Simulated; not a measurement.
# NbSeN (model structure): what the settings do to the optical spectrum, part 2 of 2

Settings are changed, step by step, from a base run on NbSeN (model structure). The cell was made here by substitution or stacking, whether or not such a phase is known.

DFT, PBE, plane-wave PAW, default files, scalar-relativistic, independent-particle optical response without local fields.

So far. Step 4 (Coarser mesh, 8×8×1): The static polarisability stays at 17.5 Å, the least direct gap stays at 0.168 eV, the onset stays at 0.277 eV and the strongest peak stays at 3.11 eV, in 57 % of the base run's time.

### 7. Line width, 0.03 eV (continued)

The absorbance of the free sheet has structure finer than the step of the table below, so its rows give means over 0.5 eV, whole bins alone (the curve runs from 0 to 10 eV). Peaks (eV: height): base run 3.10: 21.9, 4.95: 20.3, 6.25: 18.4, 8.25: 19.4; line width, 0.03 eV 2.15: 21.1, 2.80: 23.0, 3.00: 24.0, 3.60: 21.9, 3.90: 23.3, 4.85: 21.1, 8.30: 22.6.

The runs together. Absorbance of the free sheet against photon energy; means over each step:

| photon energy (eV) | base run (%) | line width, 0.03 eV (%) |
| --- | --- | --- |
| 0.5 | 2.08 | 2.19 |
| 1.0 | 3.11 | 3.09 |
| 1.5 | 3.36 | 3.17 |
| 2.0 | 13.3 | 13.5 |
| 2.5 | 18.6 | 18.1 |
| 3.0 | 21.0 | 21.2 |
| 3.5 | 19.4 | 19.2 |
| 4.0 | 19.7 | 19.9 |
| 4.5 | 16.2 | 15.8 |
| 5.0 | 19.5 | 19.9 |
| 5.5 | 16.0 | 15.8 |
| 6.0 | 17.0 | 16.9 |
| 6.5 | 16.4 | 16.5 |
| 7.0 | 12.8 | 12.7 |
| 7.5 | 13.8 | 13.8 |
| 8.0 | 17.5 | 17.4 |
| 8.5 | 17.4 | 17.5 |
| 9.0 | 16.7 | 16.7 |
| 9.5 | 14.8 | 14.7 |

The static polarisability goes from 17.5 to 17.2 Å, the least direct gap stays at 0.168 eV, the onset goes from 0.277 to 0.328 eV and the strongest peak goes from 3.11 to 3.02 eV, at about the same cost.

### 8. Biaxial strain, x +6.0 %, y +6.0 %

Deforming the cell changes overlaps and with them gaps and oscillator strengths.

Contents of input.yaml:

```yaml
crystal:
  lattice:
    - [3.6572617462, 0.0, 0.0]
    - [0.0, 3.6572617462, 0.0]
    - [0.0, 0.0, 20.37]
  atoms:
    - { symbol: Nb, position: [0.5, 0.5, 0.4432366047] }
    - { symbol: Nb, position: [0.0, 0.0, 0.5567633953] }
    - { symbol: Se, position: [0.0, 0.0, 0.3680953094] }
    - { symbol: Se, position: [0.5, 0.5, 0.6319046906] }
    - { symbol: "N", position: [0.5, 0.0, 0.5] }
    - { symbol: "N", position: [0.0, 0.5, 0.5] }
kpoints:
  mp_grid: { grid: [10, 10, 1] }
scf:
  occupations: { method: fermi_dirac, width: 0.1 }
hamiltonian:
  xc: pbe
  pseudopotentials: { kind: paw }
output:
  optics:
    e_range: [0, 10]
    de: 0.05
    sigma: 0.15
    drude_damping: 0.1
    nscf_kmesh: { grid: [14, 14, 1] }
    bands: { spectra_wanted_up_to: 10 }
```

On the command line:

```bash
$ dft run input.yaml --threads 4 --pin off --max-ram 8192MiB --backend cpu --events-out ev --progress --plain --runs-dir out
```

Numbers of over 12 decimals in the logs are rounded to 6 here.

Output:

```text
[...]
Crystal: 6 atoms, lattice volume = 272.460 Å³
Basis set: ecut = 420 eV, 5349 PW (Γ)
Bands: 41, of which v1, the nominal top of the filled ones, is band 34 counted from 1 (33 counted from 0)
[...]
k-points: 21 of 100
[...]
SCF 1 converged in 11 iterations: F = -20814.151582 eV  dr2 = 4.62e-12
[...]
SCF converged after 11 iterations
Free energy (F): -20814.151582 eV
[...]
Fermi energy:    0.730218 eV
[...]
(head of the table of spectra)
# eps_inf(xx yy zz) = 12.371728 12.371728 5.804803
# eps_inf_bands = all
# eps_inf_summed_bands(xx yy zz) = 12.327008 12.327008 5.758392
# eps_inf_completed(xx yy zz) = 12.371728 12.371728 5.804803
# k_sum = mesh_cells
# eps2_relative_error = 0.0007
# eps_inf_relative_error = 0.0039
# smearing_carriers = left_out (output.optics.smearing_carriers)
# f_sum_n_eff(xx yy zz) = 36.605786 36.605786 36.320359 of n_electrons = 68.000000
# f_sum_n_eff_momentum_only(xx yy zz) = 35.702692 35.702692 35.389232
# n_bands = 83
# n_bands_set_by = photon_energy
# valid_up_to_ev = 17.495915
# evaluated_top_ev = 76.350000
# all_electron_strengths = true
# band_completion = completed
# lanczos_steps = 8
# wanted_up_to_ev = 10.000000
# change_inside_cells = 0.0012 (estimated)
```

It took 61 s on 4 threads of Arm Neoverse V2, shared host; peak memory 1.6 GiB; 4 min of CPU time.

Numbers from this step:

```
static polarisability along x                         : 18.43 Å
onset (0.5 % absorbance, or the direct gap if higher) : 0.3115 eV
strongest absorbance peak                             : 2.910 eV
peak absorbance                                       : 23.46 %
least direct gap on the mesh                          : 0.1163 eV
bands summed                                          : 83
spectra valid up to                                   : 17.50 eV
program's estimate of the k-sum error in Im epsilon   : 0.07 %
electrons in the f-sum                                : 36.61
```

The atoms keep their fractional positions in the strained cell; they aren't relaxed.

The runs together. Table of absorbance of the free sheet by photon energy; read off at these points:

| photon energy (eV) | base run (%) | biaxial strain, x +6.0 %, y +6.0 % (%) |
| --- | --- | --- |
| 0.000 | 0 | 0 |
| 0.250 | 0.324 | 0.345 |
| 0.500 | 2.58 | 1.64 |
| 0.750 | 2.62 | 2.89 |
| 1.000 | 2.99 | 2.80 |
| 1.250 | 3.92 | 6.46 |
| 1.500 | 3.14 | 10.8 |
| 1.750 | 3.98 | 9.65 |
| 2.000 | 14.7 | 10.4 |
| 2.250 | 18.6 | 14.1 |
| 2.500 | 18.2 | 20.6 |
| 2.750 | 20.0 | 22.2 |
| 2.900 | 20.4 | 23.5 |
| 3.000 | 21.2 | 23.0 |
| 3.100 | 21.9 | 21.8 |
| 3.250 | 20.9 | 20.0 |
| 3.500 | 18.9 | 19.0 |
| 3.750 | 19.4 | 19.4 |
| 3.950 | 20.6 | 17.4 |
| 4.000 | 20.3 | 16.8 |
| 4.250 | 17.9 | 16.1 |
| 4.500 | 15.0 | 17.6 |
| 4.750 | 18.4 | 18.2 |
| 4.950 | 20.3 | 16.9 |
| 5.000 | 20.3 | 16.5 |
| 5.250 | 17.6 | 15.3 |
| 5.500 | 15.5 | 14.2 |
| 5.750 | 15.8 | 12.2 |
| 6.000 | 17.1 | 14.2 |
| 6.250 | 18.4 | 12.7 |
| 6.500 | 16.2 | 11.8 |
| 6.750 | 14.7 | 12.9 |
| 7.000 | 12.3 | 14.9 |
| 7.250 | 12.6 | 14.6 |
| 7.500 | 13.2 | 14.5 |
| 7.750 | 16.0 | 13.1 |
| 8.000 | 17.2 | 12.9 |
| 8.250 | 19.4 | 13.8 |
| 8.500 | 16.8 | 13.6 |
| 8.750 | 16.2 | 13.4 |
| 9.000 | 16.8 | 10.5 |
| 9.250 | 16.6 | 9.44 |
| 9.500 | 14.4 | 9.25 |
| 9.750 | 14.1 | 8.29 |
| 10.000 | 13.6 | 8.37 |

The static polarisability goes from 17.5 to 18.4 Å, the least direct gap goes from 0.168 to 0.116 eV, the onset goes from 0.277 to 0.312 eV and the strongest peak goes from 3.11 to 2.91 eV, at about the same cost.

### 9. Results

```
static polarisability along x                         : 17.5 Å
onset (0.5 % absorbance, or the direct gap if higher) : 0.277 eV
strongest absorbance peak                             : 3.11 eV
peak absorbance                                       : 21.9 %
```

**Reading.** The static polarisability, missteps apart, moves most in “biaxial strain, x +6.0 %, y +6.0 %” (+5 %) and “line width, 0.03 eV” (-2 %). It changes by under 1 % in “coarser mesh, 8×8×1”. In the base run the highest peak of the absorbance is 21.9 % of normally incident light, at 3.11 eV (E ∥ x, up to 10 eV). Excitons and phonon-assisted transitions are missing, and so are local fields; PBE gaps are as a rule too small, which pulls the onset down and the polarisability up. In the base run ε includes the program's bounded estimate of what the bands above those summed add. In the base run the cell is 20.4 Å high, and the in-plane polarisability is (ε − 1) times that height over 4π; a run in another cell uses its own height.

[Logs are printed without paths, hosts, clocks, repeated set-up lines and the standing remarks that a program may print on its own settings, such as how far it seeks lower states.]

[Hosts, paths, dates, database ids (printed as entryN), source tags and the programs' standing remarks are cut or masked in the printed files.]
